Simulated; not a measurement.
# The self-interstitial O_i (8-fold void) in Al2O3 (R-3c) at charge +1, part 2 of 3

Aim: the structure, spin and electronic states of O_i (8-fold void) in Al2O3 (R-3c) with charge +1. The model is a cell of 80 host atoms with 1 O put in.

Plane-wave PAW DFT, PBEsol and r2SCAN; relaxation and single points of a defect supercell at fixed charge in a uniform background.

So far. Step 2 (Relaxing the atoms, PBEsol): Among the atoms that came to bonding distance: O10–O81 1.37 Å (from 1.93).

## (3) Levels and charges at this geometry

Level of this step: plane-wave PAW DFT, PBEsol; single point of a charged defect supercell on the structure relaxed with PBEsol.

The relaxed structure is kept and the sampling changed to a 2×2×2 shifted mesh. This run also reports how far each state near the gap is spread, and the spin density at the nuclei.

The sampling is now a 2×2×2 shifted mesh.

File qp1_M1.point/input.yaml:

```yaml
crystal:
  checkpoint: "../qp1_M1.relax.run"
  host: checkpoint
total_charge: 1
basis:
  ecutwfc: 420
  xc_grid: 2
hamiltonian:
  xc: pbesol
kpoints:
  mp_grid: { grid: [2, 2, 2], shift: [0.5, 0.5, 0.5] }
magnetization:
  spin_polarized: true
  initial_magnetization: 1
  spin_locking: { lock_magnetization: hard }
scf:
  occupations: { method: fermi_dirac, width: 0.01 }
  max_iter: 80
output:
  forces: true
  eigenvalues: true
  charged_corrections:
    epsilon: [3.3, 3.3, 3.26]
    static_epsilon: [9.72, 9.72, 11.81]
    defect_position: [0.494839, 0.495925, 0.009237]
  eigenstates: { localisation: true }
  populations: true
  efg: {}
  band_densities: [{ bands: [v1, v1] }, { bands: [c1, c1] }]
  write_density: true
  write_potential: true
  volumetric_format: npy
  elf: true
checkpoint:
  read: "../qp1_M1.relax.run"
  write: "../qp1_M1.point.run"
  compress: false
  write_wavefunctions: false
  write_every: 100000
```

Run with:

```
dft run input.yaml --threads 8 --pin off --max-ram 22609MiB --backend cpu --events-out ev --progress --plain --runs-dir out
```

Numbers of over 12 decimals in the logs are rounded to 6 here.

The log of the run:

```text
[...]
crystal.checkpoint: the structure is that of <dir>, a `relax` run, at its step 14: its result, under pbesol at a charge of 1 e; 81 atoms read, 0 with a starting moment; crystal.structure_sha256 for this input is
[...]
Crystal: 81 atoms, lattice volume = 684.980 Å³
Basis set: ecut = 420 eV, 13367 PW (Γ), exchange–correlation on 144×144×144 points (8 copies of the dense FFT grid, shifted against one another)
Bands: 276, of which v1, the nominal top of the filled ones, is band 195 counted from 1 (194 counted from 0)
Symmetry: 1 space group operations
[...]
k-points: 4 of 8 (time reversal used)
[...]
Stability of the state it starts from, as read at its close in the collinear treatment: not read negative (Ritz values of 1 − χ₀K, real part plus size of imaginary part, from 1.1 to 2.0, by its mixing steps under no symmetry); [...]
Starting moments: Σ|m| = 1 μB on 81 of 81 sites; this step starts from the density that it was given
[...]
iter 1 solved again at ethr=7.03e-7 eV; its pass at ethr=3.10e-3 eV (dr2=2.73e-3 eV) is discarded
[...]
SCF iter   8: F=-44393.765446 eV  HF=-44393.765446 eV  |F-HF|=4.51e-10  |Δ(HF+E_count)|=   4.42e-9  Δρ=5.38e-7 (↑5.38e-7 ↓5.05e-7)  dr2=4.57e-9  dr2_m=4.54e-10  M=1.000 μB ∫|m|=1.078 μB  ethr=7.55e-12  ⟨swp⟩=7.2  Hψ=9724  notcnv=0
SCF 1 converged in 8 iterations: F = -44393.765446 eV  dr2 = 4.57e-9
[...]
SCF converged after 8 iterations
[...]
Magnetization: 1.0000 μB (195.0000 up, 194.0000 down)
Absolute magnetization: 1.0807 μB (∫|ρ↑−ρ↓|, with the PAW one-centre terms)
[...]
Per-site moments (μB) at R_I (Å): [(0.000985666, 0.756808), (3.9460908812134434e-7, 0.761433), (-1.9033373520206063e-5, 0.765696), [... 78 left out ...]
Free energy (F): -44393.765446 eV
[...]
Internal energy: -44393.765446 eV  (E = F + TS)
E sigma→0 (E₀):  -44393.765446 eV
Fermi energy:    8.184964 (↑ 10.709357, ↓ 8.184934) eV
[...]
--- Forces (eV/Å), atoms counted from 1 ---
  atom   1  Al     0.01587061    -0.01540474     0.00363756
  atom   2  Al    -0.00498763     0.00652886    -0.00793477
  [... 7 atoms left out ...]
  atom  10  O      0.06794292     0.06555413    -0.00817013
  [... 1 atom left out ...]
  atom  12  Al    -0.01376721     0.03772149    -0.00297078
  [... 15 atoms left out ...]
  atom  28  O      0.01420509     0.00313144     0.00566718
  [... 7 atoms left out ...]
  atom  36  O      0.05289224    -0.02015249    -0.03752845
  [... 7 atoms left out ...]
  atom  44  Al     0.00140745    -0.01105038     0.00266668
  [... 2 atoms left out ...]
  atom  47  O     -0.00878556    -0.00303090     0.00567079
  [... 11 atoms left out ...]
  atom  59  O     -0.05021363    -0.01322991    -0.02317230
  [... 3 atoms left out ...]
  atom  63  Al     0.00539392     0.00621475     0.00638760
  [... 11 atoms left out ...]
  atom  75  O      0.01242510    -0.00488051     0.00810591
  [... 5 atoms left out ...]
  atom  81  O     -0.04744101    -0.09657167     0.02759884
  max |Σ_I F_I| component: 4.73e-5 eV/Å
--- PAW observables at the nuclei: V_zz in 10²¹ V/m², potentials from the cell's mean, atoms counted from 1 ---
  [... 18 lines on atoms farther from the defect left out ...]
  atom  10  O  V_zz =   +23.082137   η = 0.3874   by run symmetry: allowed
            electrostatic potential = -621.992770 V   contact ρ = 2146.118796 e/Å³   contact ρ_s (e/Å³): all electrons +0.074996, valence +0.294590
  [... 2 lines on atoms farther from the defect left out ...]
  atom  12  Al V_zz =    -3.271297   η = 0.2149   by run symmetry: allowed
[...]
atom  28  O  V_zz =    -3.044629   η = 0.7279   by run symmetry: allowed
[...]
atom  36  O  V_zz =    +3.800795   η = 0.8453   by run symmetry: allowed
[...]
atom  44  Al V_zz =    +0.932091   η = 0.8010   by run symmetry: allowed
[...]
atom  47  O  V_zz =    -4.717219   η = 0.2353   by run symmetry: allowed
[...]
atom  59  O  V_zz =    +1.431380   η = 0.9138   by run symmetry: allowed
[...]
atom  63  Al V_zz =    +0.748847   η = 0.2087   by run symmetry: allowed
[...]
atom  75  O  V_zz =    -3.581465   η = 0.5996   by run symmetry: allowed
[...]
atom  81  O  V_zz =   +24.222086   η = 0.8332   by run symmetry: allowed
[...]
F Makov-Payne    = n/a  (the rows are of the electrons' constant alone; dft place-levels tells what screens the charge)
[...]
--- Band table (eV; the first three rows and the last of 8) ---
[...]
[... further k-points left out ...]
--- Löwdin populations: 81 sites ---
  site symbol       q [e]    m [muB]
     0     Al      1.7218    -0.0006
     1     Al      1.7200    -0.0003
  [... 7 atoms left out ...]
     9      O      6.2789     0.1319
  [... 1 atom left out ...]
    11     Al      1.7276    -0.0110
  [... 15 atoms left out ...]
    27      O      6.7515     0.0462
  [... 7 atoms left out ...]
    35      O      6.7475     0.0705
  [... 7 atoms left out ...]
    43     Al      1.7228    -0.0018
  [... 2 atoms left out ...]
    46      O      6.7644     0.0196
  [... 11 atoms left out ...]
    58      O      6.7008     0.1802
  [... 3 atoms left out ...]
    62     Al      1.7317    -0.0020
  [... 11 atoms left out ...]
    74      O      6.7706     0.0026
  [... 5 atoms left out ...]
    80      O      6.1563     0.4690
  spilling = 0.008001 (of n_electrons = 389.000000)
--- Band densities, each state counted as filled ---
  window                                       electrons  max residual (eV)  cut levels
  bands: [v1, v1]                    1.000000 + 1.000000             1.3e-4           0
  bands: [c1, c1]                    1.000000 + 1.000000             1.1e-4           0
```

Elapsed: 94 s, on 8 threads of Arm Neoverse V2, shared host; peak memory 6.6 GiB.

In the SCF lines HF is the Harris–Foulkes energy and dr2 the Hartree energy of the density residual, in eV; the loop may stop once dr2 is under the threshold and the program's other checks hold. Hψ counts applications of the Hamiltonian.

Under PBEsol at a 2×2×2 shifted mesh the largest force component on this structure is 0.10 eV/Å.

From eigenstates.tsv, first k-point; energies on the run's zero. The participation number counts the atoms that a state is spread over, of 81; bands count from 0.

```
spin  band  energy (eV)  occupation  participation  largest share on  share
down   188        7.423        1.00           38.2                O9   0.06
down   189        7.450        1.00           34.5               O79   0.07
down   190        7.461        1.00           39.8               O67   0.05
down   191        7.586        1.00           47.1               O46   0.04
down   192        7.605        1.00           47.4               O78   0.04
down   193        7.837        1.00           10.5               O81   0.22
down   194        8.564        0.00            4.6               O81   0.41
down   195       13.971        0.00            3.9               O81   0.37
down   196       14.070        0.00           51.4               O81   0.07
down   197       15.520        0.00           77.8               O39   0.02
down   198       16.526        0.00           68.2               O39   0.03
  up   189        7.433        1.00           34.6               O79   0.07
  up   190        7.449        1.00           39.0               O77   0.05
  up   191        7.551        1.00           44.9               O49   0.04
  up   192        7.583        1.00           46.7               O47   0.04
  up   193        7.682        1.00           18.0               O81   0.15
  up   194        7.810        1.00           11.4               O81   0.21
  up   195       13.664        0.00            2.8               O81   0.43
  up   196       14.050        0.00           79.7               O35   0.02
  up   197       15.512        0.00           77.8               O39   0.02
  up   198       16.517        0.00           65.7               O39   0.04
  up   199       16.565        0.00           57.4               O35   0.04
```

Under PBEsol at the first k-point of a 2×2×2 shifted mesh, the highest filled state is spin down, spread over 10 of 81 atoms, and the lowest empty one, 0.73 eV above it, is spin down, spread over 5 of 81 atoms.

Löwdin populations of the atoms near the centre, and their excess over far atoms of the same element, which can also hold differences between inequivalent host sites (the log counts sites from 0):

| atom | distance from the centre (Å) | electrons | excess |
| --- | --- | --- | --- |
| O81 | 0.91 | 6.156 | -0.619 |
| Al63 | 1.93 | 1.732 | 0.007 |
| O75 | 2.01 | 6.771 | -0.005 |
| O28 | 2.02 | 6.751 | -0.024 |
| O47 | 2.04 | 6.764 | -0.011 |
| O59 | 2.11 | 6.701 | -0.074 |
| O36 | 2.17 | 6.748 | -0.028 |
| Al12 | 2.17 | 1.728 | 0.003 |

The largest moments in the atoms' spheres: O81 0.32, O59 0.15, O10 0.09, O36 0.06, O28 0.04, O66 0.02 μB.

Isotropic hyperfine couplings from the contact spin densities (Fermi contact term with core polarisation, no dipolar part), the largest:

```csv
atom,isotope,distance from the centre (Å),contact spin density (e/Å³),A (MHz)
Al12,27Al,2.17,-0.112,-19.4
O59,17O,2.11,0.207,-18.6
O81,17O,0.91,0.175,-15.7
Al1,27Al,2.84,0.0455,7.9
O10,17O,2.19,0.0750,-6.7
O36,17O,2.17,0.0750,-6.7
O66,17O,4.19,0.0470,-4.2
O28,17O,2.02,0.0436,-3.9
Al43,27Al,3.65,-0.0194,-3.3
Al61,27Al,5.47,0.0125,2.2
```

Spin density in the bc plane at fractional x = 0.495, through the centre, with atoms of O and Al within 0.45 Å of it.

Ten even steps from '_' (-0.45 × 1e-2 e/Å³) to '@' (9.91 × 1e-2 e/Å³), each cell a mean:
```
__________________________________________________________
__________________________________________________________
__________________________________________________________
______________________________..::::..____________________
______________________________..==@@++____________________
________________________________..==**..__________________
__________________________________..%%@@::________________
____________________________________::==::..______________
______________________________________....________________
__________________________________________________________
__________________________________________________________
__________________________________________________________
__________________________________________________________
__________________________________________________________
__________________________________________________________
__________________________________________________________
__________________________________________________________
____________________....__________________________________
____________________..--..________________________________
______________________....________________________________
__________________________________________________________
____________________..::..________________________________
____________________::++==________________________________
______________________--==..______________________________
```
Columns run along b (10.3 Å), rows up along c (10.3 Å). Atoms in or near the plane, at fractional coordinates: O at (0.13, 0.28), Al at (0.42, 0.89), O at (0.12, 0.78), O at (0.63, 0.28), O at (0.63, 0.76), O at (0.37, 0.23), O at (0.38, 0.70), O at (0.88, 0.22), O at (0.87, 0.72).

Valence density in the bc plane at fractional x = 0.495, through the centre, with atoms of O and Al within 0.45 Å of it. It is the smooth field of the valence electrons, not physical close to the nuclei.

Ten steps, logarithmic in the rise over the least value, from '_' (0.0 e/Å³) to '@' (6.5 e/Å³), each cell a mean:
```
______::--====----------======::....::------::------::..__
........::------::::::::------::..__..::::::::::::::::::..
------::....::::::::......::::--::::........::::::::....::
==**##**==::..::::----::....--==++++==::....::======--::--
==##@@@@##==::::--++++++--::--++##%%%%++--::--++####++----
--++%%@@@@##==--==**%%%%**==--==##@@@@%%++----++%%@@%%**--
----++##%%##++----++%%@@%%**----++##@@@@##==--==##@@@@##++
--::--==++++==::::--**%%%%##==----==******==::::==**####++
--::::::----::::....::==++++==--::::--==----::....::======
::::::::::::::::::......::--::::::::::::::::::::........::
__..::--==--::::----::..____....::--------::::--::::..____
____..--====----------::..______..::======----------::____
______::--==----::------::..______..--====------------..__
..........::::::::::::::::............::----::::::::::::..
------::......::::--::::..::--------::....::::::::::....::
==++****==::::::--==++==::::--++****++--::..::--====--::::
==**%%@@%%++----==**####++----++%%@@%%**--::--++****++--::
--++%%@@@@##==--==##@@@@##++--==**@@@@%%**----++%%@@%%**--
----++##%%##++----++##@@%%**==--==**%%%%**==::==**@@@@%%++
--::--==++++==::..::==******==--::--++++++--::::==**####**
--::..::----::::....::----==--::..::::----::......::==++==
::::::::::::::......::----::::::::::::::::::::::......::::
__..::------::::::::--==++==::..::::------::::----::..____
____::--====----::----==++++==::..::--====------==--::..__
```
Columns run along b (10.3 Å), rows up along c (10.3 Å). Atoms in or near the plane, at fractional coordinates: O at (0.13, 0.28), Al at (0.42, 0.89), O at (0.12, 0.78), O at (0.63, 0.28), O at (0.63, 0.76), O at (0.37, 0.23), O at (0.38, 0.70), O at (0.88, 0.22), O at (0.87, 0.72).

(Continued in part 3 of 3.)

[Logs are printed without paths, hosts, clocks, repeated set-up lines and the standing remarks that a program may print on its own settings, such as how far it seeks lower states.]

[Hosts, paths, dates, database ids (printed as entryN), source tags and the programs' standing remarks are cut or masked in the printed files.]

[A defect's name tells the site on which it was built; relaxed atoms can leave that site.]

[For some hosts the program warned that the k-mesh of the response run may be too coarse for force constants and the static dielectric constant; such warnings are not shown here.]
